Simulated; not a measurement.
# The hydrogen on a lattice site H_O in Na2WO4 (Fd-3m) at charge −1, part 2 of 2

One charge state (−1) of a hydrogen on a lattice site in Na2WO4 (Fd-3m), run in a cell of 56 host atoms with 1 O taken out and 1 H put in.

Plane-wave PAW DFT, PBEsol; relaxation and single points of a defect supercell at fixed charge in a uniform background.

So far: The starting structure; Geometry, PBEsol.

### 2. Geometry, PBEsol (continued)

Level of this step: plane-wave PAW DFT, PBEsol; relaxation of all atoms of a defect supercell at fixed charge in a uniform background.

The steps of the relaxation:

```
step  energy less that of the first step (eV)  largest force component (eV/Å)
   1                                   0.0000                          4.1906
   2                                  -1.2306                          0.8679
   3                                  -1.5378                          0.6038
   4                                  -1.8537                          0.8495
   5                                  -2.1250                          0.6527
   6                                  -2.2858                          0.4064
   7                                  -2.3921                          0.3125
   8                                  -2.4910                          0.2565
   9                                  -2.5875                          0.2751
  10                                  -2.6240                          0.1923
  11                                  -2.6355                          0.1249
  12                                  -2.6372                          0.0729
  13                                  -2.6384                          0.0487
  14                                  -2.6386                          0.0189
  15                                  -2.6386                          0.0043
```

The atoms that moved most (Å, from the sites as typed, ahead of the random displacement, the mean shift of all atoms taken out):

```
atom      dx      dy      dz  length
 H53  -0.134  -0.133   1.710   1.721
 W24   0.100   0.100   0.242   0.280
 W17   0.097   0.097  -0.182   0.227
 O33   0.099   0.099  -0.124   0.187
 O42  -0.084   0.158  -0.015   0.179
 O47   0.158  -0.084  -0.015   0.179
 O29  -0.121  -0.006  -0.062   0.136
 O25  -0.006  -0.121  -0.062   0.136
```

The largest force component ends at 0.0043 eV/Å, within the tolerance of 0.01 eV/Å. The energy fell by 2.64 eV, counted from the randomly displaced start.

Neighbours of H53 at the end:

```
atom  distance (Å)
 W24         1.842
 W17         2.018
 O29         2.322
 O25         2.322
 O42         2.379
 O47         2.380
 O37         2.566
 Na1         2.934
 Na5         2.934
```

### 3. Single point

This run also reports how far each state near the gap is spread.

The input, qm1.point/input.yaml:

```yaml
crystal:
  checkpoint: "../qm1.relax_smeared.run"
  host: checkpoint
total_charge: -1
basis:
  ecutwfc: 420
  xc_grid: 2
hamiltonian:
  xc: pbesol
kpoints:
  mp_grid: { grid: [1, 1, 1] }
scf:
  occupations: { method: fermi_dirac, width: 0.01 }
  max_iter: 100
output:
  forces: true
  eigenvalues: true
  charged_corrections:
    epsilon: 2.87
    static_epsilon: 6.09
    defect_position: [0.386712, 0.386712, 0.386712]
  eigenstates: { localisation: true }
  populations: true
  band_densities: [{ bands: [v1, v1] }, { bands: [c1, c1] }]
  write_density: true
  write_potential: true
  volumetric_format: npy
  elf: true
checkpoint:
  read: "../qm1.relax_smeared.run"
  write: "../qm1.point.run"
  compress: false
  write_wavefunctions: false
  write_every: 100000
```

Started as:

```console
> dft run input.yaml --threads 4 --pin off --max-ram 7536MiB --backend cpu --events-out ev --progress --plain --runs-dir out
```

Numbers of over 12 decimals in the logs are rounded to 6 here.

The program printed:

```text
[...]
crystal.checkpoint: the structure is that of <dir>, a `relax` run, at its step 15: its result, under pbesol at a charge of -1 e; 56 atoms read, 0 with a starting moment; crystal.structure_sha256 for this input is
[...]
Crystal: 56 atoms, lattice volume = 755.835 Å³
Basis set: ecut = 420 eV, 14771 PW (Γ), exchange–correlation on 128×128×128 points (8 copies of the dense FFT grid, shifted against one another)
Bands: 278, of which v1, the nominal top of the filled ones, is band 222 counted from 1 (221 counted from 0)
Symmetry: 1 space group operations
[...]
k-points: 1
[...]
Stability of the state it starts from, as read at its close in the unpolarized treatment: not read negative (Ritz values of 1 − χ₀K, real part plus size of imaginary part, from 1.2 to 2.0, by its mixing steps under no symmetry)
[...]
SCF iter   1: F=—  HF=-123096.722858 eV  |F-HF|=—  |Δ(HF+E_count)|=         —  Δρ=2.09e-6  dr2=3.37e-8  ethr=2.39e-11  ⟨swp⟩=3.0  Hψ=434  notcnv=0
[...]
SCF iter   2: F=-123096.722858 eV  HF=-123096.722858 eV  |F-HF|=1.43e-9  |Δ(HF+E_count)|=   2.52e-9  Δρ=1.19e-6  dr2=1.14e-8  ethr=7.58e-12  ⟨swp⟩=8.0  Hψ=1406  notcnv=0
SCF 1 converged in 2 iterations: F = -123096.722858 eV  dr2 = 1.14e-8
[...]
SCF converged after 2 iterations
Free energy (F): -123096.722858 eV
[...]
Internal energy: -123096.722858 eV  (E = F + TS)
E sigma→0 (E₀):  -123096.722858 eV
Fermi energy:    8.588527 eV
[...]
--- Forces (eV/Å), atoms counted from 1 ---
  atom   1  Na     0.00064897     0.00064118     0.00119875
  atom   2  Na     0.00011619     0.00014636    -0.00002661
  [... 2 atoms left out ...]
  atom   5  Na     0.00027270     0.00042443     0.00106132
  [... 3 atoms left out ...]
  atom   9  Na    -0.00056517    -0.00033300     0.00031360
  [... 14 atoms left out ...]
  atom  24  W     -0.00163507    -0.00255190     0.00428104
  [... 1 atom left out ...]
  atom  26  O     -0.00046954     0.00026526     0.00006084
  [... 7 atoms left out ...]
  atom  34  O      0.00034090    -0.00058884     0.00017933
  [... 7 atoms left out ...]
  atom  42  O     -0.00120529     0.00074655    -0.00041160
  [... 4 atoms left out ...]
  atom  47  O     -0.00004657    -0.00095807    -0.00148087
  [... 4 atoms left out ...]
  atom  52  O      0.00281688     0.00280547    -0.00281016
  atom  53  H     -0.00002525    -0.00131066     0.00048010
  [... 3 atoms left out ...]
  max |Σ_I F_I| component: 1.86e-4 eV/Å
--- Charged-cell corrections in eV (Makov–Payne, q = -1.000 e, ε = 2.870 of the electrons, 6.090 with the ions) ---
[...]
E_corr1          = +0.781392  (monopole, q²α_M/2εL)
  F Makov-Payne    = n/a  (the rows are of the electrons' constant alone; dft place-levels tells what screens the charge)
[...]
--- Band table (eV) ---
[...]
--- Löwdin populations: 56 sites ---
  site symbol       q [e]
     0     Na      8.2946
     1     Na      8.2671
  [... 2 atoms left out ...]
     4     Na      8.2946
  [... 3 atoms left out ...]
     8     Na      8.3057
  [... 14 atoms left out ...]
    23      W     12.9670
  [... 1 atom left out ...]
    25      O      6.7439
  [... 7 atoms left out ...]
    33      O      6.7407
  [... 7 atoms left out ...]
    41      O      6.7798
  [... 4 atoms left out ...]
    46      O      6.7798
  [... 4 atoms left out ...]
    51      O      6.8050
    52      H      1.3016
  [... 3 atoms left out ...]
  spilling = 0.004639 (of n_electrons = 444.000000)
--- Band densities, each state counted as filled ---
  window                                       electrons  max residual (eV)  cut levels
  bands: [v1, v1]                               2.000000             1.2e-9           0
  bands: [c1, c1]                               2.000000             2.5e-5           0
```

The job ended after 3.8 s (4 threads of Arm Neoverse V2, shared host; peak memory 0.85 GiB).

States next to the filling edge at the first k-point, on the run's own zero (eigenstates.tsv). The participation number counts the atoms that a state is spread over, of 56; bands count from 0.

```
spin  band  energy (eV)  occupation  participation  largest share on  share
both   216        4.403        2.00           10.6               O33   0.15
both   217        4.449        2.00            5.7               O33   0.35
both   218        4.494        2.00            8.0               O37   0.21
both   219        4.597        2.00            4.1               O52   0.43
both   220        5.340        2.00            6.3               H53   0.32
both   221        7.842        2.00            4.5               W24   0.44
both   222        9.335        0.00           27.4               W24   0.10
both   223        9.384        0.00           18.1               W17   0.14
both   224        9.409        0.00           14.5               W23   0.17
both   225        9.411        0.00           11.9               W21   0.24
both   226        9.428        0.00           14.4               W19   0.15
```

Under PBEsol at the zone centre alone, the highest filled state is spread over 4 of 56 atoms, and the lowest empty one, 1.49 eV above it, is spread over 27 of 56 atoms.

Löwdin populations of the atoms near the centre, and their excess over far atoms of the same element, which can also hold differences between inequivalent host sites (the log counts sites from 0):

```
atom  distance from the centre (Å)  electrons  excess
 H53                          1.72      1.302       -
 W24                          2.04     12.967   0.686
 Na1                          2.43      8.295   0.022
 Na5                          2.44      8.295   0.022
 Na9                          2.52      8.306   0.033
 O52                          2.91      6.805   0.066
 O42                          3.01      6.780   0.041
 O47                          3.02      6.780   0.041
```

Smooth density of the highest filled band in the ac plane at fractional y = 0.387, through the centre, with atoms of Na and O and H within 0.45 Å of it.

Ten steps, logarithmic in the rise over the least value, from '0' (0.00 Å⁻³) to '9' (0.14 Å⁻³), each cell a mean:
```
00000000000000000000000000
00000000121000000000001100
00000000242000000000001100
00000000045210000000000000
00000000033200000000000000
00000000010000000000000000
01100002343310001221000000
12321014666531015653100000
12434125788753148974200000
01134125799864258964100000
00022013688642133332000000
00011000233355432000000000
00000111246788753100000000
00000123467899864210000000
00022134567888764310022000
00011234567777654310022000
00000234556666543210000000
00000133455554321000000000
00000122333433101000000000
00120011122221024300000000
00232000033100035200000000
00010000011000010110000000
00000000000000000100000000
00000000000000000000000000
```
Columns run along a (9.1 Å), rows up along c (9.1 Å). Atoms in or near the plane, at fractional coordinates: Na at (0.12, 0.37), Na at (0.63, 0.87), Na at (0.38, 0.11), Na at (0.88, 0.62), O at (0.12, 0.63), O at (0.64, 0.13), O at (0.37, 0.86), O at (0.86, 0.36), O at (0.12, 0.11), O at (0.63, 0.61), H at (0.37, 0.57), O at (0.89, 0.89).

Smooth density of the lowest empty band in the ac plane at fractional y = 0.387, through the centre, with atoms of Na and O and H within 0.45 Å of it.

Ten steps, logarithmic in the rise over the least value, from '0' (0.000 Å⁻³) to '9' (0.062 Å⁻³), each cell a mean:
```
98642111000112100000002247
55543220021001100000015753
13333320255201011000015751
12233320255200012111224410
12233321022001100012233321
12223322100111100112233222
11111222222221000112222222
10001012333321011122211111
00244112332221155432113211
00354112211110255432101101
10021012103553221121100011
21101222115776200111000012
22212333104675201110011002
32122344311342012210146402
32354355432100122220378512
32354466654332222221266323
33234566665543321122111333
33345666666554321123322333
22334566655554431013443333
10113455444344442213444332
03562233366334434741344432
33785112244233216751234445
85464012111232114420123467
98510011111222100100001369
```
Columns run along a (9.1 Å), rows up along c (9.1 Å). Atoms in or near the plane, at fractional coordinates: Na at (0.12, 0.37), Na at (0.63, 0.87), Na at (0.38, 0.11), Na at (0.88, 0.62), O at (0.12, 0.63), O at (0.64, 0.13), O at (0.37, 0.86), O at (0.86, 0.36), O at (0.12, 0.11), O at (0.63, 0.61), H at (0.37, 0.57), O at (0.89, 0.89).

Valence density in the ac plane at fractional y = 0.387, through the centre, with atoms of Na and O and H within 0.45 Å of it. It is the smooth field of the valence electrons, not physical close to the nuclei.

Ten steps, logarithmic in the rise over the least value, from '_' (0 e/Å³) to '@' (16 e/Å³), each cell a mean:
```
::::....________........______......______::--====--
::..__________..--====--..__..++**++::__..==**##**==
::__________..--++####++::..--%%@@%%==..::==##%%##==
..__________..--**####++::..--##@@%%==....--**##++--
____________..--==**++==..__..==**==..____::--==--..
____..........::::----::______......________......__
__..::----::::::......______....::::..______::::..__
..--++**++--::..........__..::==++++--....--**##==..
..==**##**==::..::::::....::==**####==::::**@@@@##::
..--**##**--....::====--::::==**####++::..++%%@@**..
__::--==--::....::====--::::--++**++--..__::==++::__
____......______..::::::::::::::--::..______....____
____..::..________................________........__
__::**##++::__________......____________..--====::..
..==%%@@%%--__________________________..--++##**==::
..==%%@@##--__________________________..--**####==::
__..==++--..________________________....--==++++--..
____......______________________........::::--::..__
__..::::::..______....______..::----::........______
..--++++==::..__::++++--__..::==****==::..__________
::++####**--....++@@@@**....--**####++::..__________
::++####**--....**@@@@##::..::++****==::__________..
::==++**==::..__--****==..__..--==--::..________..::
--------::..______....________......________..::::::
```
Columns run along a (9.1 Å), rows up along c (9.1 Å). Atoms in or near the plane, at fractional coordinates: Na at (0.12, 0.37), Na at (0.63, 0.87), Na at (0.38, 0.11), Na at (0.88, 0.62), O at (0.12, 0.63), O at (0.64, 0.13), O at (0.37, 0.86), O at (0.86, 0.36), O at (0.12, 0.11), O at (0.63, 0.61), H at (0.37, 0.57), O at (0.89, 0.89).

From the caveats of place-levels on the PBEsol run of this state at the zone centre alone, each cut to its opening words:

- charge −1: its only k-point is the zone centre, where a defect's energies can be off by tenths of an eV or more
- charge −1: its alignment with the host at atomic sites is doubtful: the mean over the far sites moves by +0.1691 eV from their farther parts to their nearer, more than [...]
- charge −1: its displacements don't fall off away from the defect: farther atoms stand 0.053 Å off the host's places

### 4. Outcome

```json
{
  "charge": "−1",
  "total moment": "none, the run has no spin polarisation",
  "energy gained in the first finished relaxation of this state as set up": "2.64 eV, from the randomly displaced start",
  "largest displacement from the ideal sites": "1.72 Å",
  "neighbours of H53": "W 1.84, W 2.02, O 2.32, O 2.32, O 2.38, O 2.38 Å",
  "correction by place-levels, image charge and alignment (PBEsol)": "0.38 eV",
  "move of H53 off its site": "1.72 Å",
  "highest filled state at the first k-point": "spread over 4 of 56 atoms",
  "lowest empty state at the first k-point": "1.49 eV above it, spread over 27 of 56 atoms"
}
```

At charge −1 the cell relaxes by 2.64 eV from its start (a figure that depends in part on that start) in its first finished relaxation; after the last one (PBEsol) atoms stand up to 1.72 Å from the ideal sites; at the first k-point the highest filled state is spread over 4 of 56 atoms and the lowest empty one lies 1.49 eV above it. place-levels (PBEsol) holds charge −1 at 0 μB, and puts (+1/−1) at 3.93 eV above the valence top, with a gap of 4.98 eV. The energy fell by 2.639 eV from the randomly displaced start; against the sites as typed, H53 ends farthest off, by 1.72 Å, once the mean shift is taken out. H53 ends 1.72 Å from where it was put, so the defect's name tells the start alone. Against a neutral run at the same places, place-levels reads the difference in charge as narrow (1.37 Å where it is widest against the cell, wide from 1.58 Å); the carrier so read can be that of either run. Keep in mind: sampling at the zone centre alone can move energies of charged and open-shell states by tenths of an eV or more in cells of this size; PBEsol makes the gap too small and tends to spread out bound carriers; spin–orbit coupling, which can matter with heavy atoms, is left out.

[Logs are printed without paths, hosts, clocks, repeated set-up lines and the standing remarks that a program may print on its own settings, such as how far it seeks lower states.]

[Hosts, paths, dates, database ids (printed as entryN), source tags and the programs' standing remarks are cut or masked in the printed files.]

[A defect's name tells the site on which it was built; relaxed atoms can leave that site.]

[For some hosts the program warned that the k-mesh of the response run may be too coarse for force constants and the static dielectric constant; such warnings are not shown here.]
